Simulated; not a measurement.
# Cu_Mg (+1) in a 72-atom cell of MgF2 (P4_2/mnm), part 2 of 2

Aim: the structure, spin and electronic states of Cu_Mg in MgF2 (P4_2/mnm) with charge +1. The model is a cell of 72 host atoms with 1 Mg taken out and 1 Cu put in.

Plane-wave PAW DFT, PBEsol; relaxation and single points of a defect supercell at fixed charge in a uniform background.

So far: Starting point; Geometry, PBEsol.

## 3. Levels and charges at this geometry

Level of this step: plane-wave PAW DFT, PBEsol; single point of a charged defect supercell on the structure relaxed with PBEsol; PAW set soft_1.

The relaxed structure is kept and the sampling changed to a 2×2×2 shifted mesh. This run also reports how far each state near the gap is spread, and the spin density at the nuclei.

The sampling is now a 2×2×2 shifted mesh.

qp1_M2.point/input.yaml reads:

```yaml
crystal:
  checkpoint: "../qp1_M2.relax.run"
  host: checkpoint
total_charge: 1
basis:
  ecutwfc: 420
  xc_grid: 2
hamiltonian:
  xc: pbesol
  pseudopotentials: { kind: paw, paw: { folder: soft_1 }, xc_functional: pbe }
kpoints:
  mp_grid: { grid: [2, 2, 2], shift: [0.5, 0.5, 0.5] }
magnetization:
  spin_polarized: true
  initial_magnetization: 2
  spin_locking: { lock_magnetization: hard }
scf:
  occupations: { method: fermi_dirac, width: 0.01 }
  max_iter: 80
output:
  forces: true
  eigenvalues: true
  charged_corrections:
    epsilon: [2.03, 2.03, 2.06]
    static_epsilon: [5.73, 5.73, 4.84]
    defect_position: [0.5, 0.5, 0.666667]
  eigenstates: { localisation: true }
  populations: true
  efg: {}
  band_densities: [{ bands: [v1, v1] }, { bands: [c1, c1] }]
  write_density: true
  write_potential: true
  volumetric_format: npy
checkpoint:
  read: "../qp1_M2.relax.run"
  write: "../qp1_M2.point.run"
  compress: false
  write_wavefunctions: false
  write_every: 100000
```

On the command line:

```console
> dft run input.yaml --threads 4 --pin off --max-ram 15073MiB --backend cpu --events-out ev --progress --plain --runs-dir out
```

Numbers of over 12 decimals in the logs are rounded to 6 here.

The program printed:

```text
[...]
crystal.checkpoint: the structure is that of <dir>, a `relax` run, at its step 6: its result, under pbesol at a charge of 1 e; 72 atoms read, 1 with a starting moment; crystal.structure_sha256 for this input is
[...]
Crystal: 72 atoms, lattice volume = 791.292 Å³
Basis set: ecut = 420 eV, 15483 PW (Γ), exchange–correlation on 128×128×128 points (8 copies of the dense FFT grid, shifted against one another)
Bands: 365, of which v1, the nominal top of the filled ones, is band 292 counted from 1 (291 counted from 0)
Symmetry: 1 space group operations
[...]
k-points: 4 of 8 (time reversal used)
[...]
Starting moments: Σ|m| = 2 μB on 1 of 72 sites; this step starts from the density that it was given
[...]
SCF iter   5: F=-89104.811322 eV  HF=-89104.811322 eV  |F-HF|=3.09e-8  |Δ(HF+E_count)|=   1.45e-8  Δρ=2.50e-6 (↑1.04e-6 ↓2.50e-6)  dr2=5.66e-8  dr2_m=1.11e-8  M=2.000 μB ∫|m|=2.123 μB  ethr=1.71e-11  ⟨swp⟩=9.8  Hψ=17380  notcnv=0
SCF 1 converged in 5 iterations: F = -89104.811322 eV  dr2 = 5.66e-8
[...]
SCF converged after 5 iterations
Magnetization: 2.0000 μB (293.0000 up, 291.0000 down)
Absolute magnetization: 2.1206 μB (∫|ρ↑−ρ↓|, with the PAW one-centre terms)
[...]
Per-site moments (μB) at R_I (Å): [(-6.910991421815099e-6, 0.821143), (2.2997337068255122e-6, 0.820134), (0.000544724, 0.814379), [... 69 left out ...]
Free energy (F): -89104.811322 eV
[...]
Internal energy: -89104.811322 eV  (E = F + TS)
E sigma→0 (E₀):  -89104.811322 eV
Fermi energy:    2.714286 (↑ 5.951287, ↓ 2.711599) eV
[...]
--- Forces (eV/Å), atoms counted from 1 ---
  atom   1  Mg     0.00242263     0.00101535    -0.00124554
  atom   2  Mg     0.00117990    -0.00190145    -0.00553371
  [... 12 atoms left out ...]
  atom  15  F      0.00459607     0.00588892    -0.00179496
  [... 12 atoms left out ...]
  atom  28  F      0.00064472    -0.00181026    -0.00032184
  [... 4 atoms left out ...]
  atom  33  F     -0.00032552     0.00179813     0.00003402
  atom  34  F      0.00080066     0.00036735    -0.00049927
  [... 13 atoms left out ...]
  atom  48  F     -0.00064281    -0.00152630     0.00030731
  [... 5 atoms left out ...]
  atom  54  F     -0.00017871     0.00130895    -0.00141605
  [... 1 atom left out ...]
  atom  56  Mg    -0.00025786     0.00021001    -0.00393579
  [... 5 atoms left out ...]
  atom  62  Mg    -0.00119088     0.00211283     0.00363041
  [... 5 atoms left out ...]
  atom  68  Cu    -0.00060704     0.00228035     0.00048949
  [... 2 atoms left out ...]
  atom  71  F     -0.00457651    -0.00578252     0.00045615
  [... 1 atom left out ...]
  max |Σ_I F_I| component: 7.92e-6 eV/Å
--- PAW observables at the nuclei: V_zz in 10²¹ V/m², potentials from the cell's mean, atoms counted from 1 ---
  [... 28 lines on atoms farther from the defect left out ...]
  atom  15  F  V_zz =   +14.011953   η = 0.4626   by run symmetry: allowed
            electrostatic potential = -734.600921 V   contact ρ = 3116.113048 e/Å³   contact ρ_s (e/Å³): all electrons +0.384727, valence +0.653408
  [... 24 lines on atoms farther from the defect left out ...]
  atom  28  F  V_zz =   +13.025664   η = 0.5864   by run symmetry: allowed
[...]
atom  33  F  V_zz =    -4.919664   η = 0.3326   by run symmetry: allowed
[...]
atom  34  F  V_zz =   +13.027864   η = 0.5863   by run symmetry: allowed
[...]
atom  48  F  V_zz =   +13.020289   η = 0.5868   by run symmetry: allowed
[...]
atom  54  F  V_zz =   +13.021470   η = 0.5868   by run symmetry: allowed
[...]
atom  56  Mg V_zz =    +1.097293   η = 0.5262   by run symmetry: allowed
[...]
atom  62  Mg V_zz =    +1.097453   η = 0.5261   by run symmetry: allowed
[...]
atom  68  Cu V_zz =    +1.014276   η = 0.2412   by run symmetry: allowed
[...]
atom  71  F  V_zz =   +14.014893   η = 0.4625   by run symmetry: allowed
[...]
F Makov-Payne    = n/a  (the rows are of the electrons' constant alone; dft place-levels tells what screens the charge)
[...]
--- Band table (eV; the first three rows and the last of 8) ---
[...]
[... further k-points left out ...]
--- Löwdin populations: 72 sites ---
  site symbol       q [e]    m [muB]
     0     Mg      8.3420    -0.0000
     1     Mg      8.3413    -0.0000
  [... 12 atoms left out ...]
    14      F      7.6355     0.1546
  [... 12 atoms left out ...]
    27      F      7.6324     0.1580
  [... 4 atoms left out ...]
    32      F      7.7753     0.0001
    33      F      7.6324     0.1580
  [... 13 atoms left out ...]
    47      F      7.6324     0.1579
  [... 5 atoms left out ...]
    53      F      7.6324     0.1579
  [... 1 atom left out ...]
    55     Mg      8.3421    -0.0008
  [... 5 atoms left out ...]
    61     Mg      8.3421    -0.0008
  [... 5 atoms left out ...]
    67     Cu     17.3395     0.9894
  [... 2 atoms left out ...]
    70      F      7.6355     0.1546
  [... 1 atom left out ...]
  spilling = 0.004285 (of n_electrons = 584.000000)
--- Band densities, each state counted as filled ---
  window                                       electrons  max residual (eV)  cut levels
  bands: [v1, v1]                    1.000000 + 1.000000             1.7e-4           0
  bands: [c1, c1]                    1.000000 + 1.000000             1.6e-4           0
```

The job ended after 3.4 min (4 threads of Arm Neoverse V1, shared host; peak memory 5.4 GiB).

In the SCF lines HF is the Harris–Foulkes energy and dr2 the Hartree energy of the density residual, in eV; the loop may stop once dr2 is under the threshold and the program's other checks hold. Hψ counts applications of the Hamiltonian.

Under PBEsol at a 2×2×2 shifted mesh the largest force component on this structure is 0.01 eV/Å.

States next to the filling edge at the first k-point, on the run's own zero (eigenstates.tsv). The participation number counts the atoms that a state is spread over, of 72; bands count from 0.

```tsv
spin	band	energy (eV)	occupation	participation	largest share on	share
down	285	1.962	1.00	28.4	F17	0.07
down	286	1.967	1.00	28.9	F33	0.06
down	287	2.031	1.00	26.7	F41	0.06
down	288	2.034	1.00	36.6	F10	0.04
down	289	2.037	1.00	25.8	F63	0.07
down	290	2.228	1.00	40.5	F24	0.04
down	291	3.193	0.00	2.9	Cu68	0.55
down	292	3.231	0.00	2.9	Cu68	0.56
down	293	9.702	0.00	66.7	Cu68	0.03
down	294	10.845	0.00	47.4	Cu68	0.06
down	295	11.022	0.00	56.3	F47	0.02
up	287	1.978	1.00	23.1	Cu68	0.12
up	288	1.981	1.00	28.8	Cu68	0.08
up	289	2.034	1.00	23.7	F57	0.10
up	290	2.038	1.00	30.2	F41	0.05
up	291	2.042	1.00	37.6	F66	0.05
up	292	2.227	1.00	40.3	F24	0.04
up	293	9.676	0.00	64.3	Cu68	0.04
up	294	10.794	0.00	43.8	Cu68	0.07
up	295	11.013	0.00	56.3	F47	0.02
up	296	11.045	0.00	61.2	F3	0.03
up	297	11.876	0.00	48.3	Cu68	0.05
```

Under PBEsol at the first k-point of a 2×2×2 shifted mesh, the highest filled state is spin down, spread over 40 of 72 atoms, and the lowest empty one, 0.96 eV above it, is spin down, spread over 3 of 72 atoms.

Valence electrons by atom (Löwdin), nearest atoms first, with the excess over far atoms of the same element, which can also hold differences between inequivalent host sites (the log counts sites from 0):

```tsv
atom	distance from the centre (Å)	electrons	excess
Cu68	0.01	17.339	-
F71	1.91	7.635	-0.138
F34	1.91	7.632	-0.141
F28	1.92	7.632	-0.141
F15	1.92	7.635	-0.138
F54	1.92	7.632	-0.141
F48	1.92	7.632	-0.141
Mg56	3.09	8.342	0.000
```

The largest moments in the atoms' spheres: Cu68 1.12, F34 0.13, F28 0.13, F54 0.13, F48 0.13, F71 0.13 μB.

Isotropic hyperfine couplings from the contact spin densities (Fermi contact term with core polarisation, no dipolar part), the largest:

```tsv
atom	isotope	distance from the centre (Å)	contact spin density (e/Å³)	A (MHz)
Cu68	63Cu	0.01	-2.44	-214.6
F71	19F	1.91	0.385	119.9
F15	19F	1.92	0.385	119.9
F48	19F	1.92	0.342	106.8
F28	19F	1.92	0.342	106.7
F34	19F	1.91	0.342	106.7
F54	19F	1.92	0.342	106.7
F17	19F	4.54	0.0150	4.7
F69	19F	4.53	0.0150	4.7
F45	19F	4.63	0.00424	1.3
```

Spin density in the ab plane at fractional z = 0.667, through the centre, with atoms of Mg and F and Cu within 0.45 Å of it.

Ten even steps from '0' (0.0 e/Å³) to '9' (3.3 e/Å³), each cell a mean:
```
00000000000000000000000000
00000000000000000000000000
00000000000000000000000000
00000000000000000000000000
00000000000000000000000000
00000000000000000000000000
00000000000000000000000000
00000000000000000000000000
00000000000000001000000000
00000000000000000000000000
00000000000011100000000000
00000000000059200000000000
00000000000045100000000000
00000000000000000000000000
00000000000000000000000000
00000000000000000000000000
00000000000000000000000000
00000000000000000000000000
00000000000000000000000000
00000000000000000000000000
00000000000000000000000000
00000000000000000000000000
00000000000000000000000000
00000000000000000000000000
```
Columns run along a (9.3 Å), rows up along b (9.3 Å). Atoms in or near the plane, at fractional coordinates: Mg at (0.00, 0.00), F at (0.35, 0.35), F at (0.15, 0.15), Mg at (0.00, 0.50), F at (0.35, 0.85), F at (0.15, 0.65), Mg at (0.50, 0.00), F at (0.85, 0.35), F at (0.65, 0.15), Cu at (0.50, 0.50), F at (0.85, 0.84), F at (0.65, 0.65).

Valence density in the ab plane at fractional z = 0.667, through the centre, with atoms of Mg and F and Cu within 0.45 Å of it. It is the smooth field of the valence electrons, not physical close to the nuclei.

Values in e/Å³, 13 rows by 16 columns, each cell a mean:
```
 6  0  0  0  0  0  0  4  6  0  0  0  0  0  0  4
 0  0  0  0  1  7  4  0  0  0  0  0  1  7  3  0
 0  0  0  0  1  4  2  0  0  0  0  0  1  5  2  0
 0  1  2  1  0  0  0  0  0  1  2  1  0  0  0  0
 0  2  9  3  0  0  0  0  0  3  9  3  0  0  0  0
 3  0  1  0  0  0  0  3  5  1  1  0  0  0  0  2
15  1  0  0  0  0  1 16 29  2  0  0  0  0  0  8
 1  0  0  0  0  3  2  1  2  0  0  0  0  3  1  1
 0  0  0  0  1  7  5  0  0  0  0  0  1  8  4  0
 0  0  0  0  0  1  0  0  0  0  0  0  0  1  1  0
 0  1  7  3  0  0  0  0  0  2  7  3  0  0  0  0
 0  1  5  2  0  0  0  0  0  1  5  2  0  0  0  0
12  1  0  0  0  0  0  7 11  1  0  0  0  0  0  6
```
Columns run along a (9.3 Å), rows up along b (9.3 Å). Atoms in or near the plane, at fractional coordinates: Mg at (0.00, 0.00), F at (0.35, 0.35), F at (0.15, 0.15), Mg at (0.00, 0.50), F at (0.35, 0.85), F at (0.15, 0.65), Mg at (0.50, 0.00), F at (0.85, 0.35), F at (0.65, 0.15), Cu at (0.50, 0.50), F at (0.85, 0.84), F at (0.65, 0.65).

Electrostatic potential energy in the ab plane at fractional z = 0.667, through the centre, with atoms of Mg and F and Cu within 0.45 Å of it. With pseudopotentials it is smooth inside the atoms' cores, unlike the true potential.

Ten even steps from '_' (-59 eV) to '@' (11 eV), each cell a mean:
```
__::##@@@@@@@@@@@@@@%%++____::##@@@@@@@@@@@@@@%%++__
++##%%@@@@@@@@@@@@%%%%%%**++##%%@@@@@@@@@@@@%%%%%%**
%%@@@@@@@@@@@@%%==--++%%%%%%@@@@@@@@@@@@%%==--**%%%%
@@@@@@@@@@@@@@##--::==%%@@@@@@@@@@@@@@@@**--::==%%@@
@@@@@@@@@@@@@@%%++==**@@@@@@@@@@@@@@@@@@%%====**@@@@
@@@@@@@@@@@@@@@@@@%%@@@@@@@@@@@@@@@@@@@@@@%%%%@@@@@@
@@@@@@##**%%@@@@@@@@@@@@@@@@@@@@####%%@@@@@@@@@@@@@@
@@@@##----++@@@@@@@@@@@@@@@@@@**----**@@@@@@@@@@@@@@
@@@@**--::==@@@@@@@@@@@@@@@@@@++::::++@@@@@@@@@@@@@@
##%%%%**++%%@@@@@@@@@@%%##**####++++##@@@@@@@@@@%%%%
::++%%@@@@@@@@@@@@@@%%++::..--##%%@@@@@@@@@@@@%%##--
__..##@@@@@@@@@@@@@@%%--____..**@@@@@@@@@@@@@@%%==__
__::##@@@@@@@@@@@@@@%%==____..**@@@@@@@@@@@@@@%%++__
++##%%@@@@@@@@@@%%######====++%%@@@@@@@@@@%%%%%%%%**
%%@@@@@@@@@@@@%%==--==%%%%%%%%@@@@@@@@@@%%==--++%%%%
@@@@@@@@@@@@@@##--::--%%@@@@@@@@@@@@@@@@##--::==%%@@
@@@@@@@@@@@@@@%%**==**@@@@@@@@@@@@@@@@@@%%++==**@@@@
@@@@@@@@@@@@@@@@@@@@@@@@@@@@@@@@@@@@@@@@@@@@%%@@@@@@
@@@@@@##**%%@@@@@@@@@@@@@@@@@@@@##**%%@@@@@@@@@@@@@@
@@@@##--::==%%@@@@@@@@@@@@@@@@##----++@@@@@@@@@@@@@@
@@@@##--::==@@@@@@@@@@@@@@@@@@**--::++@@@@@@@@@@@@@@
##%%%%**++%%@@@@@@@@@@%%%%##%%%%**++%%@@@@@@@@@@%%%%
..++%%@@@@@@@@@@@@@@%%##--::==%%@@@@@@@@@@@@@@%%##--
__..**@@@@@@@@@@@@@@%%==____..##@@@@@@@@@@@@@@%%==__
```
Columns run along a (9.3 Å; values clipped at the 3rd and 97th percentile), rows up along b (9.3 Å). Atoms in or near the plane, at fractional coordinates: Mg at (0.00, 0.00), F at (0.35, 0.35), F at (0.15, 0.15), Mg at (0.00, 0.50), F at (0.35, 0.85), F at (0.15, 0.65), Mg at (0.50, 0.00), F at (0.85, 0.35), F at (0.65, 0.15), Cu at (0.50, 0.50), F at (0.85, 0.84), F at (0.65, 0.65).

From the caveats of place-levels on the PBEsol run of this state at a 2×2×2 shifted mesh, each cut to its opening words:

- charge +1 (2 μB): its alignment with the host at atomic sites is doubtful: the mean over the far sites moves by +0.0539 eV from their farther parts to their nearer, more than [...]
- charge +1 (2 μB): flagged: stability check not made

## 4. Results

- charge: +1
- total moment: 2.00 μB, locked in the input
- energy gained in the first finished relaxation of this state as set up: 1.10 eV, from the randomly displaced start
- largest displacement from the ideal sites: 0.09 Å
- neighbours of Cu68: F 1.91, F 1.91, F 1.92, F 1.92, F 1.92, F 1.92 Å
- correction by place-levels, image charge and alignment (PBEsol): 0.45 eV
- move of Cu68 off its site: 0.00 Å
- highest filled state at the first k-point: spin down, spread over 40 of 72 atoms
- lowest empty state at the first k-point: 0.96 eV above it, spin down, spread over 3 of 72 atoms
- largest moment in an atom's sphere: 1.12 μB on Cu68
- largest contact hyperfine coupling: -215 MHz (63Cu, Cu68)

At charge +1 the cell relaxes by 1.10 eV from its start (a figure that depends in part on that start) in its first finished relaxation; after the last one (PBEsol) atoms stand up to 0.09 Å from the ideal sites; at the first k-point the highest filled state is spread over 40 of 72 atoms and the lowest empty one lies 0.96 eV above it. place-levels (PBEsol) holds charge +1 at 2 μB (lowest) and 0 μB (0.66 eV over the lowest), and puts (+1/0) at 1.16 eV above the valence top, with a gap of 6.89 eV. The energy fell by 1.096 eV from the randomly displaced start; against the sites as typed, F28 ends farthest off, by 0.09 Å, once the mean shift is taken out. Against a neutral run at the same places, place-levels reads the difference in charge as narrow (1.20 Å where it is widest against the cell, wide from 1.59 Å); the carrier so read can be that of either run. Limits: PBEsol makes the gap too small and tends to spread out bound carriers.

[Logs are printed without paths, hosts, clocks, repeated set-up lines and the standing remarks that a program may print on its own settings, such as how far it seeks lower states.]

[Hosts, paths, dates, database ids (printed as entryN), source tags and the programs' standing remarks are cut or masked in the printed files.]

[A defect's name tells the site on which it was built; relaxed atoms can leave that site.]

[For some hosts the program warned that the k-mesh of the response run may be too coarse for force constants and the static dielectric constant; such warnings are not shown here.]
